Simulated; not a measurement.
# Te_H in AlH3 (R-3c), charge −1

How does the lattice of AlH3 (R-3c) respond to Te_H at charge −1, and which states lie at the filling edge? The model is a cell of 64 host atoms with 1 H taken out and 1 Te put in.

Method: plane-wave PAW DFT, r2SCAN; relaxation and single points of a defect supercell at fixed charge in a uniform background.

## 1. Starting point

The cell holds 64 atoms: 16 Al, 47 H and 1 Te. Cell: a = 9.364 Å, b = 9.364 Å, c = 9.364 Å, α = 56.5°, β = 56.5°, γ = 56.5°. It derives from AlH3 (space group R-3c). Nearest the centre at fractional (0.375, 0.561, 0.689): Te28 at 0.00 Å, Al25 at 1.71 Å, Al58 at 1.71 Å, H31 at 2.41 Å, H23 at 2.41 Å, H29 at 2.41 Å, H13 at 2.41 Å, H32 at 2.42 Å. The cell carries charge −1.

The host's dielectric constants go in as inputs: (4.62, 4.62, 4.82) for the electrons alone, (11.29, 11.29, 13.67) with the ions, computed on the host (DFPT, PBEsol, on the r2SCAN cell), and a cell off the functional's own equilibrium shifts the ionic part.

The cell's shortest repeat is 8.9 Å.

## 2. Geometry, r2SCAN

Random displacements of about 0.05 Å break the site symmetry at the start, so that the relaxation can reach a distorted minimum if there is one. Forces are taken at the zone centre alone. The cell holds 1 electron more than the neutral one, with a uniform background that keeps it neutral on the whole.

File qm1.relax_smeared/input.yaml:

```yaml
crystal:
  lattice:
    - [4.43282735, 2.5592941, 7.84086127]
    - [-4.43282735, 2.5592941, 7.84086127]
    - [0.0, -5.11858809, 7.8408613]
  atoms:
    - { symbol: Al, position: [0.25, 0.25, 0.25] }
    - { symbol: Al, position: [0.0, 0.0, 0.0] }
    - { symbol: H, position: [0.18866411, 0.375, 0.06133589] }
    - { symbol: H, position: [0.375, 0.06133589, 0.18866411] }
    - { symbol: H, position: [0.43866411, 0.31133589, 0.125] }
    - { symbol: H, position: [0.125, 0.43866411, 0.31133589] }
    - { symbol: H, position: [0.31133589, 0.125, 0.43866411] }
    - { symbol: H, position: [0.06133589, 0.18866411, 0.375] }
    - { symbol: Al, position: [0.25, 0.25, 0.75] }
    - { symbol: Al, position: [0.0, 0.0, 0.5] }
    - { symbol: H, position: [0.18866411, 0.375, 0.56133589] }
    - { symbol: H, position: [0.375, 0.06133589, 0.68866411] }
    - { symbol: H, position: [0.43866411, 0.31133589, 0.625] }
    - { symbol: H, position: [0.125, 0.43866411, 0.81133589] }
    - { symbol: H, position: [0.31133589, 0.125, 0.93866411] }
    - { symbol: H, position: [0.06133589, 0.18866411, 0.875] }
    - { symbol: Al, position: [0.25, 0.75, 0.25] }
    - { symbol: Al, position: [0.0, 0.5, 0.0] }
    - { symbol: H, position: [0.18866411, 0.875, 0.06133589] }
    - { symbol: H, position: [0.375, 0.56133589, 0.18866411] }
    - { symbol: H, position: [0.43866411, 0.81133589, 0.125] }
    - { symbol: H, position: [0.125, 0.93866411, 0.31133589] }
    - { symbol: H, position: [0.31133589, 0.625, 0.43866411] }
    - { symbol: H, position: [0.06133589, 0.68866411, 0.375] }
    - { symbol: Al, position: [0.25, 0.75, 0.75] }
    - { symbol: Al, position: [0.0, 0.5, 0.5] }
    - { symbol: H, position: [0.18866411, 0.875, 0.56133589] }
    - { symbol: Te, position: [0.375, 0.56133589, 0.68866411] }
    - { symbol: H, position: [0.43866411, 0.81133589, 0.625] }
    - { symbol: H, position: [0.125, 0.93866411, 0.81133589] }
    - { symbol: H, position: [0.31133589, 0.625, 0.93866411] }
    - { symbol: H, position: [0.06133589, 0.68866411, 0.875] }
    - { symbol: Al, position: [0.75, 0.25, 0.25] }
    - { symbol: Al, position: [0.5, 0.0, 0.0] }
    - { symbol: H, position: [0.68866411, 0.375, 0.06133589] }
    - { symbol: H, position: [0.875, 0.06133589, 0.18866411] }
    - { symbol: H, position: [0.93866411, 0.31133589, 0.125] }
    - { symbol: H, position: [0.625, 0.43866411, 0.31133589] }
    - { symbol: H, position: [0.81133589, 0.125, 0.43866411] }
    - { symbol: H, position: [0.56133589, 0.18866411, 0.375] }
    - { symbol: Al, position: [0.75, 0.25, 0.75] }
    - { symbol: Al, position: [0.5, 0.0, 0.5] }
    - { symbol: H, position: [0.68866411, 0.375, 0.56133589] }
    - { symbol: H, position: [0.875, 0.06133589, 0.68866411] }
    - { symbol: H, position: [0.93866411, 0.31133589, 0.625] }
    - { symbol: H, position: [0.625, 0.43866411, 0.81133589] }
    - { symbol: H, position: [0.81133589, 0.125, 0.93866411] }
    - { symbol: H, position: [0.56133589, 0.18866411, 0.875] }
    - { symbol: Al, position: [0.75, 0.75, 0.25] }
    - { symbol: Al, position: [0.5, 0.5, 0.0] }
    - { symbol: H, position: [0.68866411, 0.875, 0.06133589] }
    - { symbol: H, position: [0.875, 0.56133589, 0.18866411] }
    - { symbol: H, position: [0.93866411, 0.81133589, 0.125] }
    - { symbol: H, position: [0.625, 0.93866411, 0.31133589] }
    - { symbol: H, position: [0.81133589, 0.625, 0.43866411] }
    - { symbol: H, position: [0.56133589, 0.68866411, 0.375] }
    - { symbol: Al, position: [0.75, 0.75, 0.75] }
    - { symbol: Al, position: [0.5, 0.5, 0.5] }
    - { symbol: H, position: [0.68866411, 0.875, 0.56133589] }
    - { symbol: H, position: [0.875, 0.56133589, 0.68866411] }
    - { symbol: H, position: [0.93866411, 0.81133589, 0.625] }
    - { symbol: H, position: [0.625, 0.93866411, 0.81133589] }
    - { symbol: H, position: [0.81133589, 0.625, 0.93866411] }
    - { symbol: H, position: [0.56133589, 0.68866411, 0.875] }
  host:
    repeats: [2, 2, 2]
    atoms:
      - { symbol: Al, position: [0.5, 0.5, 0.5] }
      - { symbol: Al, position: [0.0, 0.0, 0.0] }
      # ... 6 more atoms of the perfect host
total_charge: -1
basis:
  ecutwfc: 500
  xc_grid: 2
hamiltonian:
  xc: r2scan
kpoints:
  mp_grid: { grid: [1, 1, 1] }
scf:
  occupations: { method: fermi_dirac, width: 0.01 }
  max_iter: 80
output:
  forces: true
  charged_corrections:
    epsilon: [4.62, 4.62, 4.82]
    static_epsilon: [11.29, 11.29, 13.67]
    defect_position: [0.375, 0.561336, 0.688664]
relax:
  f_tol: 0.01
  max_steps: 80
  random_displacement: { amplitude: 0.05, seed: 8024 }
checkpoint:
  write: "../qm1.relax_smeared.run"
  compress: false
  write_wavefunctions: true
  write_every: 100000
```

On the command line:

```sh
dft run input.yaml --threads 4 --pin off --max-ram 7536MiB --backend cpu --events-out ev --progress --plain --runs-dir out
```

Numbers of over 12 decimals in the logs are rounded to 6 here.

The program printed:

```text
[... repeated set-up lines and file paths are left out, and long positions are rounded to six places ...]
Engine: dft, aarch64-unknown-linux-gnu
Pseudopotentials: kind: paw
Pseudopotential: Al, paw, valence charge 3, recommended cutoff 500 eV (meta_gga), Al.paw
Pseudopotential: H, paw, valence charge 1, recommended cutoff 500 eV (meta_gga), H.paw
Pseudopotential: Te, paw, valence charge 16, recommended cutoff 500 eV (meta_gga), Te.paw
Functional definition: r2SCAN
  parameter k0 = 0.174
  parameter k1 = 0.065
  parameter a1 = 4.9479
  exchange = r2scan_x(k0 = k0, k1 = k1, a1 = a1)
  correlation = r2scan_c
Crystal: 64 atoms, lattice volume = 533.723 Å³
Basis set: ecut = 500 eV, 13541 PW (Γ), exchange–correlation on 144×144×144 points (8 copies of the dense FFT grid, shifted against one another)
Bands: 120, of which v1, the nominal top of the filled ones, is band 56 counted from 1 (55 counted from 0)
Symmetry: 1 space group operations
k-points: 1
Non-local potential: Al, projectors of the file, l = 0: 2, l = 1: 2, l = 2: 1
Non-local potential: H, projectors of the file, l = 0: 2, l = 1: 1
Non-local potential: Te, projectors of the file, l = 0: 2, l = 1: 2, l = 2: 2, l = 3: 2
PAW form: soft (Blöchl's): semilocal exchange-correlation on the pseudo side does not see the compensation charge
PAW frozen core: Al, regenerated for the run's functional (the file was generated under x = pbe(κ = 0.804, μ = 0.219515), c = pbe(β = 0.066725))
PAW frozen core: Te, regenerated for the run's functional (the file was generated under x = pbe(κ = 0.804, μ = 0.219515), c = pbe(β = 0.066725))
PAW one-centre angular grid: Al, 302 points (default); XC on 160 Gauss nodes
PAW one-centre angular grid: H, 302 points (default); XC on 160 Gauss nodes
PAW one-centre angular grid: Te, 590 points (default); XC on 160 Gauss nodes
Initial density: superposition of atomic densities (neutral atoms scaled as one to the charged cell's electrons: chi_scale 0, normalization atom), corrected by the library's trained network
Initial wavefunctions: pseudopotential atomic-orbital guess
Functional: x = r2scan, c = r2scan; τ floored in thin density (d = 2e-4 eV/Å³)
SCF iter   1: F=—  HF=-16367.871380 eV  |F-HF|=—  |Δ(HF+E_count)|=         —  Δρ=8.44e-3  dr2=5.22e-1  dr2_τ=3.94e-1  ethr=1.77e-3  ⟨swp⟩=6.0  Hψ=588  notcnv=0  defer=51
preconditioner: auto → Resta (q_TF=auto, 2.103 Å⁻¹)  ε∞=2.8  [insulator: Δε(μ)=1.356 eV  Ē_g=12.231 eV  σ=0.010 eV  W_gap=1.00  n_scr=70 (ndim 8)  ℏωp=16.2 eV  f_vac=0.000  D(μ)=0.00/eV (n_scr^D=0)  ε∞_Penn≈2.8]
SCF iter   2: F=—  HF=-16368.143750 eV  |F-HF|=—  |Δ(HF+E_count)|=   2.72e-1  Δρ=5.04e-3  dr2=1.44e-1  dr2_τ=1.79e-3  ethr=4.66e-4  ⟨swp⟩=2.0  Hψ=202  notcnv=0  defer=56
SCF iter   3: F=—  HF=-16368.126930 eV  |F-HF|=—  |Δ(HF+E_count)|=   1.68e-2  Δρ=1.66e-3  dr2=1.66e-2  dr2_τ=3.15e-4  ethr=1.29e-4  ⟨swp⟩=2.0  Hψ=123  notcnv=0  defer=56
SCF iter   4: F=—  HF=-16368.126347 eV  |F-HF|=—  |Δ(HF+E_count)|=   5.83e-4  Δρ=3.43e-4  dr2=5.53e-4  dr2_τ=1.73e-5  ethr=1.48e-5  ⟨swp⟩=3.0  Hψ=132  notcnv=0  defer=56
SCF iter   5: F=—  HF=-16368.126540 eV  |F-HF|=—  |Δ(HF+E_count)|=   1.93e-4  Δρ=7.62e-5  dr2=4.57e-5  dr2_τ=1.40e-6  ethr=4.93e-7  ⟨swp⟩=2.0  Hψ=176  notcnv=0  defer=56
SCF iter   6: F=—  HF=-16368.126541 eV  |F-HF|=—  |Δ(HF+E_count)|=   1.63e-6  Δρ=2.09e-5  dr2=2.81e-6  dr2_τ=1.58e-7  ethr=4.08e-8  ⟨swp⟩=2.0  Hψ=120  notcnv=0  defer=56
SCF iter   7: F=-16368.126542 eV  HF=-16368.126541 eV  |F-HF|=6.06e-8  |Δ(HF+E_count)|=   3.75e-8  Δρ=4.56e-6  dr2=9.55e-8  dr2_τ=5.53e-9  ethr=2.23e-9  ⟨swp⟩=5.0  Hψ=290  notcnv=0
SCF 1 converged in 7 iterations: F = -16368.126542 eV  dr2 = 9.55e-8
  greatest PAW one-centre occupation: 1.005 electrons in one spin orbital (limit 2), on the Te atom at site 27 (counted from 0), in its partial waves of l = 2
relax step   1: F+E_penalty+E_count = -16368.12654153 eV  Δ(F+E_penalty+E_count) = +0.000e0 eV  max|allowed force component| = 2.961e1 eV/Å  Δτ_max = 0.0000 Å  (7 SCF iters, dr2 threshold 2.50e-6 eV, accepted)
[... the SCF cycles and remarks between the steps are left out from here to the last step ...]
relax step   2: F+E_penalty+E_count = -16379.22978522 eV  Δ(F+E_penalty+E_count) = -1.110e1 eV  max|allowed force component| = 9.808e0 eV/Å  Δτ_max = 0.1950 Å  (5 SCF iters, dr2 threshold 1.00e-4 eV, accepted)
relax step   3: F+E_penalty+E_count = -16383.13592830 eV  Δ(F+E_penalty+E_count) = -3.906e0 eV  max|allowed force component| = 4.074e0 eV/Å  Δτ_max = 0.1948 Å  (6 SCF iters, dr2 threshold 1.00e-4 eV, accepted)
relax step   4: F+E_penalty+E_count = -16385.35673563 eV  Δ(F+E_penalty+E_count) = -2.221e0 eV  max|allowed force component| = 1.535e0 eV/Å  Δτ_max = 0.1937 Å  (6 SCF iters, dr2 threshold 1.00e-4 eV, accepted)
relax step   5: F+E_penalty+E_count = -16386.18493915 eV  Δ(F+E_penalty+E_count) = -8.282e-1 eV  max|allowed force component| = 2.560e-1 eV/Å  Δτ_max = 0.1928 Å  (6 SCF iters, dr2 threshold 1.00e-4 eV, accepted)
relax step   6: F+E_penalty+E_count = -16386.27320702 eV  Δ(F+E_penalty+E_count) = -8.827e-2 eV  max|allowed force component| = 1.836e-1 eV/Å  Δτ_max = 0.0811 Å  (5 SCF iters, dr2 threshold 4.10e-6 eV, accepted)
relax step   7: F+E_penalty+E_count = -16386.01429920 eV  Δ(F+E_penalty+E_count) = +2.589e-1 eV  max|allowed force component| = 5.780e-1 eV/Å  Δτ_max = 0.2000 Å  (6 SCF iters, dr2 threshold 2.11e-6 eV, rejected (line search))
relax step   8: F+E_penalty+E_count = -16386.31046908 eV  Δ(F+E_penalty+E_count) = -3.726e-2 eV  max|allowed force component| = 1.825e-1 eV/Å  Δτ_max = 0.0743 Å  (7 SCF iters, accepted)
relax step   9: F+E_penalty+E_count = -16386.27871557 eV  Δ(F+E_penalty+E_count) = +3.175e-2 eV  max|allowed force component| = 1.933e-1 eV/Å  Δτ_max = 0.0901 Å  (5 SCF iters, dr2 threshold 1.71e-5 eV, rejected (line search))
relax step  10: F+E_penalty+E_count = -16386.32454505 eV  Δ(F+E_penalty+E_count) = -1.408e-2 eV  max|allowed force component| = 1.320e-1 eV/Å  Δτ_max = 0.0451 Å  (7 SCF iters, accepted)
relax step  11: F+E_penalty+E_count = -16386.32401343 eV  Δ(F+E_penalty+E_count) = +5.316e-4 eV  max|allowed force component| = 7.675e-2 eV/Å  Δτ_max = 0.0306 Å  (4 SCF iters, dr2 threshold 9.12e-6 eV, rejected (line search))
relax step  12: F+E_penalty+E_count = -16386.32620811 eV  Δ(F+E_penalty+E_count) = -1.663e-3 eV  max|allowed force component| = 4.856e-2 eV/Å  Δτ_max = 0.0153 Å  (5 SCF iters, accepted)
relax step  13: F+E_penalty+E_count = -16386.32677552 eV  Δ(F+E_penalty+E_count) = -5.674e-4 eV  max|allowed force component| = 3.548e-2 eV/Å  Δτ_max = 0.0112 Å  (5 SCF iters, dr2 threshold 3.19e-7 eV, accepted)
relax step  14: F+E_penalty+E_count = -16386.32703294 eV  Δ(F+E_penalty+E_count) = -2.574e-4 eV  max|allowed force component| = 1.108e-2 eV/Å  Δτ_max = 0.0043 Å  (4 SCF iters, dr2 threshold 1.70e-7 eV, accepted)
SCF iter   1: F=—  HF=-16386.327040 eV  |F-HF|=—  |Δ(HF+E_count)|=         —  Δρ=2.84e-4  dr2=3.02e-4  dr2_τ=2.72e-5  ethr=2.95e-6  ⟨swp⟩=4.0  Hψ=255  notcnv=0  defer=55
SCF iter   2: F=—  HF=-16386.327016 eV  |F-HF|=—  |Δ(HF+E_count)|=   2.46e-5  Δρ=1.56e-4  dr2=8.69e-5  dr2_τ=1.04e-6  ethr=2.70e-7  ⟨swp⟩=1.0  Hψ=138  notcnv=0  defer=55
SCF iter   3: F=—  HF=-16386.327120 eV  |F-HF|=—  |Δ(HF+E_count)|=   1.04e-4  Δρ=1.23e-5  dr2=1.63e-6  dr2_τ=5.53e-8  ethr=7.76e-8  ⟨swp⟩=2.0  Hψ=116  notcnv=0  defer=55
SCF iter   4: F=-16386.327120 eV  HF=-16386.327120 eV  |F-HF|=6.50e-8  |Δ(HF+E_count)|=   9.45e-8  Δρ=4.12e-6  dr2=7.46e-8  dr2_τ=1.96e-9  ethr=8.93e-11  ⟨swp⟩=3.0  Hψ=352  notcnv=0
SCF 15 converged in 4 iterations: F = -16386.327120 eV  dr2 = 7.46e-8
relax step  15: F+E_penalty+E_count = -16386.32711990 eV  Δ(F+E_penalty+E_count) = -8.697e-5 eV  max|allowed force component| = 3.097e-3 eV/Å  Δτ_max = 0.0041 Å  (4 SCF iters, accepted)
NSCF: frozen V_eff on 1 k-points
the band table was solved once a step of the walk had ended and its energy, with any forces and stress, was formed, with the checks that follow a solve (737 applications of the Hamiltonian). They found nothing against the state; [...]
iter 1 solved again at ethr=6.65e-11 eV; its pass at ethr=3.10e-3 eV (dr2=7.45e-8 eV) is discarded
SCF iter   1: F=—  HF=-16386.327120 eV  |F-HF|=—  |Δ(HF+E_count)|=         —  Δρ=4.12e-6  dr2=7.46e-8  dr2_τ=1.96e-9  ethr=6.65e-11  ⟨swp⟩=1.0  Hψ=333  notcnv=0
SCF iter   2: F=-16386.327120 eV  HF=-16386.327120 eV  |F-HF|=2.40e-8  |Δ(HF+E_count)|=   5.78e-8  Δρ=2.41e-6  dr2=2.46e-8  dr2_τ=6.39e-10  ethr=6.65e-11  ⟨swp⟩=3.0  Hψ=236  notcnv=0
SCF 16 converged in 2 iterations: F = -16386.327120 eV  dr2 = 2.46e-8
NSCF: frozen V_eff on 1 k-points
the band table was solved once a step of the walk had ended and its energy, with any forces and stress, was formed, with the checks that follow a solve (480 applications of the Hamiltonian). They found nothing against the state; [...]
SCF converged after 2 iterations
Free energy (F): -16386.327120 eV
Harris-Foulkes:  -16386.327120 eV  (|F-HF|=2.40e-8)
Internal energy: -16386.327120 eV  (E = F + TS)
E sigma→0 (E₀):  -16386.327120 eV
Fermi energy:    4.155003 eV
--- Per-component energies (eV) ---
  E_band       = -490.866322
  E_kinetic    = 1270.646189
  E_local      = -2870.186400  (includes V_loc(G=0)·N_el)
  E_nonlocal   = -90.985513
  E_hartree    = 1436.078163
  E_xc         = -1161.943199
  E_vxc        = -1245.698381  (∫ρ·V_xc dr)
  E_paw        = -12282.652315  (= ΣΔE_a)
  E_vpaw       = -480.485242  (= ΣTr[D̂ρ^β])
  E_aug_tail   = -0.022681  (compensation charges beyond the density's cutoff)
  E_vtau       = 53.710632  (kinetic-family band-sum trace: ∫τ·v_τ [+ j·A + Jᵃ·Aᵃ] dr)
  E_ewald      = -2686.584489
  E_core_change = -0.676873  (= ΣΔE_core)
  E_smearing   = -0.000000  (= −TS)
  E_closure    = 0.000000  (closes the sum)
  E_deformation_potential = -11.051452  (in the stress; not in F)
  Σ components = -16386.327120   (vs F -16386.327120, Δ=0.00e0)
--- Forces (eV/Å), atoms counted from 1 ---
  atom   1  Al    -0.00142017    -0.00051486     0.00005446
  atom   2  Al     0.00029009     0.00121015    -0.00069465
  [... 10 atoms left out ...]
  atom  13  H      0.00010300    -0.00054538    -0.00063089
  [... 9 atoms left out ...]
  atom  23  H     -0.00071703    -0.00020205    -0.00086519
  [... 1 atom left out ...]
  atom  25  Al    -0.00279717     0.00064682     0.00072578
  [... 1 atom left out ...]
  atom  27  H     -0.00017956    -0.00032111     0.00065768
  atom  28  Te    -0.00002881    -0.00151327    -0.00160826
  atom  29  H      0.00057467     0.00073048     0.00103459
  [... 1 atom left out ...]
  atom  31  H      0.00034101    -0.00022555     0.00049437
  atom  32  H     -0.00005589     0.00096292    -0.00106300
  [... 10 atoms left out ...]
  atom  43  H     -0.00066235     0.00050653     0.00047658
  [... 14 atoms left out ...]
  atom  58  Al     0.00153381     0.00245359    -0.00082692
  [... 6 atoms left out ...]
  max |Σ_I F_I| component: 1.57e-4 eV/Å
--- Charged-cell corrections in eV (Makov–Payne, q = -1.000 e, ε = [11.290, 11.290, 13.670]) ---
  F (periodic)     = -16386.327120  (uncorrected; the corrections below are reported, never added to it)
  E_corr1          = +0.213037  (monopole, q²α_M/2ε̄L, of the cell on which ε is isotropic)
  F Makov-Payne    = -16386.114082  (F + E_corr1; no measured alignment; for a localised charge, not one spread in a band: unchecked)
  no potential alignment in this run, which stands beside a crystal: run the host's input off dft write-host-input, and read the two finished runs by dft place-levels (neither reads a slab, a wire or a sheet, whose cell leaves a vacuum)
--- Band table (eV) ---
  k-point 0: bands = ["-33.1335", "-33.1227", "-33.1136", "-33.0468", [... 112 left out ...] "13.7189", "13.7696", "13.9083", "14.2010"]
--- Relaxed structure (15 steps of the walk, 12 accepted, 0 SCFs on fresh bases) ---
  F+E_penalty+E_count = -16386.32711990 eV   max|allowed force component| = 3.097e-3 eV/Å
  atoms:
    - { symbol: Al, position: [0.245008, 0.251925, 0.256674] }
    - { symbol: Al, position: [-0.012191, 0.007970, 0.011265] }
    [... 10 atoms left out ...]
    - { symbol: H, position: [0.449259, 0.290603, 0.583257] }
    [... 9 atoms left out ...]
    - { symbol: H, position: [0.320555, 0.619628, 0.427003] }
    [... 1 atom left out ...]
    - { symbol: Al, position: [0.216162, 0.796000, 0.765307] }
    [... 1 atom left out ...]
    - { symbol: H, position: [0.181762, 0.885362, 0.566700] }
    - { symbol: Te, position: [0.375398, 0.483514, 0.766748] }
    - { symbol: H, position: [0.430530, 0.823140, 0.630488] }
    [... 1 atom left out ...]
    - { symbol: H, position: [0.301922, 0.666813, 0.959529] }
    - { symbol: H, position: [0.016810, 0.730868, 0.901730] }
    [... 10 atoms left out ...]
    - { symbol: H, position: [0.734068, 0.348362, 0.519707] }
    [... 14 atoms left out ...]
    - { symbol: Al, position: [0.534767, 0.484739, 0.454296] }
    [... 6 atoms left out ...]
```

Run time: 52 s. Hardware: 4 threads of Arm Neoverse V2, shared host; peak memory 0.95 GiB; 3.3 min of CPU time.

Relaxation path:

```csv
step,energy less that of the first step (eV),largest force component (eV/Å)
1,0.0000,29.6117
2,-11.1032,9.8081
3,-15.0094,4.0744
4,-17.2302,1.5352
5,-18.0584,0.2560
6,-18.1467,0.1836
7,-17.8878,0.5780
8,-18.1839,0.1825
9,-18.1522,0.1933
10,-18.1980,0.1320
11,-18.1975,0.0768
12,-18.1997,0.0486
13,-18.2002,0.0355
14,-18.2005,0.0111
15,-18.2006,0.0031
```

Relaxation steps 7, 9, 11 were tried and not accepted.

The atoms that moved most (Å, from the sites as typed, ahead of the random displacement, the mean shift of all atoms taken out):

```csv
atom,dx,dy,dz,length
Te28,0.346,-0.601,0.000,0.693
H31,-0.228,-0.027,0.412,0.472
H13,0.138,0.184,-0.412,0.472
H32,-0.386,-0.146,0.186,0.452
H43,0.318,0.258,-0.185,0.449
Al25,-0.355,-0.051,0.210,0.416
Al58,0.221,0.280,-0.211,0.414
H14,-0.067,-0.105,-0.348,0.369
```

The largest force component ends at 0.0031 eV/Å, within the tolerance of 0.01 eV/Å. The energy fell by 18.20 eV, counted from the randomly displaced start.

Neighbours of Te28 at the end:

```csv
atom,distance (Å)
Al25,2.439
Al58,2.439
H48,2.572
H3,2.572
H31,2.725
H13,2.725
H46,2.730
H14,2.731
```

(Continued in part 2 of 2.)

[Logs are printed without paths, hosts, clocks, repeated set-up lines and the standing remarks that a program may print on its own settings, such as how far it seeks lower states.]

[Hosts, paths, dates, database ids (printed as entryN), source tags and the programs' standing remarks are cut or masked in the printed files.]

[A defect's name tells the site on which it was built; relaxed atoms can leave that site.]

[For some hosts the program warned that the k-mesh of the response run may be too coarse for force constants and the static dielectric constant; such warnings are not shown here.]
